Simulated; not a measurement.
# Rh (Fm-3m): ballistic conductance, part 2 of 2

Aim: how many channels does Rh (Fm-3m) offer at the Fermi level, and how does that depend on direction?

unnamed code; plane-wave DFT, PBE, PAW files; ballistic transport by layer matching (Landauer), zero bias.

So far, lead conductance per cell (G₀): step 3 (current along the normal of (100)) 2.18.

### 6. Figures of merit (continued)

Table of squared plasma energy, xx = yy = zz by chemical potential, zero at the neutral level:

chemical potential (eV), squared plasma energy, xx = yy = zz (eV²) and a bar from the least value:
```
    -1.50        105 ##############################
    -1.35        105 ##############################
    -1.20        104 #############################
    -1.05        103 ############################
    -0.95        102 ############################
    -0.80        101 ###########################
    -0.65        101 ###########################
    -0.50        100 ###########################
    -0.35        101 ###########################
    -0.20        101 ###########################
    -0.05        101 ###########################
     0.00        101 ###########################
     0.05        101 ###########################
     0.20        100 ##########################
     0.35         93 #####################
     0.50         81 #############
     0.65         68 #####
     0.80         63 ##
     0.95         61 
     1.05         61 
     1.20         65 ###
     1.35         69 #####
     1.50         72 ########
```

The last column is rho x lambda for a spherical Fermi surface alone. Sharvin, by row:

```tsv
run	G per area (S/m²)	0.75 / (G per area) (Ω m²)
hkl100	2.34e15	3.21e-16
hkl110	2.30e15	3.26e-16
hkl111	2.18e15	3.43e-16
```

### 7. Transmission mesh of span 20 Å

This rung of the mesh ladder takes 10×10 points.

This step: plane-wave DFT, PBE, PAW files; ballistic transport by layer matching (Landauer), zero bias.

File input.yaml:

```yaml
crystal:
  lattice:
    - [2.6891977995, 0.0, 0.0]
    - [-1.3445988998, 2.3289136102, 0.0]
    - [0.0, 0.0, 6.5871624263]
  atoms:
    - { symbol: Rh, position: [0.0, 0.0, 0.0] }
    - { symbol: Rh, position: [0.3333333333, 0.6666666667, 0.3333333333] }
    - { symbol: Rh, position: [0.6666666667, 0.3333333333, 0.6666666667] }
hamiltonian:
  xc: pbe
scf:
  occupations: { method: fermi_dirac, width: 0.05 }
kpoints:
  mp_grid: { grid: [17, 17, 6] }
output:
  transmission:
    leads: [[0, 0]]
    kmesh: [10, 10]
    e_range: [-0.27, 0.27]
    de: 0.036
```

Launch:

```console
$ dft run input.yaml --threads 4 --pin off --max-ram 15360MiB --backend cpu --events-out ev --progress --plain --runs-dir out
```

It took 8 s on 4 threads of Arm Neoverse V1, shared host; peak memory 0.43 GiB; 23 s of CPU time.

The run finished with changed settings (output.transmission.kmesh = [10, 10]); it serves as a test.

### 8. Transmission mesh of span 40 Å

This rung of the mesh ladder takes 18×18 points.

input.yaml: that of step 7 with these lines changed.

```diff
@@ -18,3 +18,3 @@
     leads: [[0, 0]]
-    kmesh: [10, 10]
+    kmesh: [18, 18]
     e_range: [-0.27, 0.27]
```

It took 17 s on 4 threads; peak memory 0.43 GiB.

The run finished with changed settings (output.transmission.kmesh = [18, 18]); it serves as a test.

### 9. Transmission mesh of span 130 Å: output.transmission.kmesh = [56, 56]

This rung of the mesh ladder takes 56×56 points.

input.yaml: that of step 8 with these lines changed.

```diff
@@ -18,3 +18,3 @@
     leads: [[0, 0]]
-    kmesh: [18, 18]
+    kmesh: [56, 56]
     e_range: [-0.27, 0.27]
```

Elapsed: 2.1 min, on 4 threads; peak memory 0.43 GiB; 5.6 min of CPU time.

Numbers from this step:

```
ballistic conductance of the lead          : 2.21e15 S/m²
estimated errors of the lead's conductance : 0, 1.1, 0 % (band edges, k-mesh, distance from neutral)
lead conductance per cell                  : 1.784 G₀
```

Per spin. The open channels, zone mean, lead by energy, zero at the Fermi level:

```tsv
energy (eV)	open channels, zone mean, lead
-0.270	1.72
-0.234	1.68
-0.198	1.70
-0.162	1.72
-0.126	1.75
-0.090	1.74
-0.054	1.76
-0.018	1.77
0.018	1.79
0.054	1.81
0.090	1.82
0.126	1.87
0.162	1.88
0.198	1.90
0.234	1.91
0.270	1.94
```

Open channels over k1 and k2. At -0.0180 eV from the Fermi level (the log's summary may quote the solved energy on the other side of it).

Ten even steps from '0' (0.51) to '9' (3.00), each cell a mean:
```
996552111114557975331111112346
566565221122666765210211112013
455798765666888765431223234223
245976586796766877521112352111
112666555555555558621111133111
111486555555555556752111123211
111397555555555555577311112111
221488555555555555568742122113
454686555555555555555677555333
655966555555556555555566676566
987786555555568965555555597689
986586555555556875555555558667
555567786555555555555555579755
321443367665555555555555676434
120111123886555555555555797211
111211111266555555555555576111
111231111125865555555555587311
111132111112765555567555558521
211254431114679858889788589754
420221222113455688643334887555
631111111112467865521111255677
974421111123469975431111134469
```
Columns: k1 (b1) from -0.5 to 0.482; rows upwards: k2 (b2) from -0.5 to 0.482.

K parallel (0, 0); listed up to 1.5 Å⁻¹. The Im kz of the slowest decaying states by energy, zero at the Fermi level:

```tsv
energy (eV)	decay 1 (Å⁻¹)	decay 2 (Å⁻¹)
-0.270	0.588	0.748
-0.234	0.598	0.751
-0.198	0.608	0.753
-0.162	0.617	0.755
-0.126	0.626	0.758
-0.090	0.635	0.760
-0.054	0.643	0.762
-0.018	0.651	0.764
0.018	0.659	0.766
0.054	0.667	0.768
0.090	0.674	0.771
0.126	0.681	0.773
0.162	0.688	0.774
0.198	0.695	0.776
0.234	0.701	0.778
0.270	0.708	0.780
```

### 10. Conductance against the mesh

This step: plane-wave DFT, PBE, PAW files; ballistic transport by layer matching (Landauer), zero bias; conductance against the mesh across the current.

Ballistic conductance of the lead against span of the mesh:

```tsv
span of the mesh (Å)	ballistic conductance of the lead (S/m²)
20.0	2.1e15
40.0	2.2e15
80.0	2.2e15
130.0	2.2e15
```

### 11. Results

```json
{"Sharvin conductance along the normal of (100)": "2.3e15 S/m²", "Sharvin conductance along the normal of (110)": "2.3e15 S/m²", "Sharvin conductance along the normal of (111)": "2.2e15 S/m²", "DOS at the Fermi level per atom": "1.29 states/eV an atom", "r.m.s. Fermi speed": "6.4e5 m/s", "resistivity × relaxation time": "4.8e-22 Ω m s"}
```

In words: Rh (Fm-3m) conducts ballistically at 2.2 to 2.3×10¹⁵ S/m², above copper's free-electron value, G0 k_F²/4π = 1.14×10¹⁵ S/m² for k_F = 1.36 Å⁻¹. The mean over these directions is 2.3×10¹⁵ S/m²; for a spherical Fermi surface 3/(4 G/A) would give ρλ = 3.3×10⁻¹⁶ Ω m², and narrow wires want a small ρλ. The best direction conducts 7.1 % more than the worst; with an error estimate of up to 3.8 % on each value, that isn't resolved. This Fermi surface has several sheets, so the spherical formula is a guide alone. With the measured resistivity, 4.3 µΩ cm at 273 K (CRC Handbook of Chemistry and Physics, 84th ed., 2003, Electrical Resistivity of Pure Metals), ρτ gives a relaxation time of 11 fs and a mean free path near 7.2 nm. A ballistic conductance counts channels; it says nothing of how often electrons scatter.

[Logs are printed without paths, hosts, clocks, repeated set-up lines and the standing remarks that a program may print on its own settings, such as how far it seeks lower states.]

[Hosts, paths, dates, database ids (printed as entryN), source tags and the programs' standing remarks are cut or masked in the printed files.]
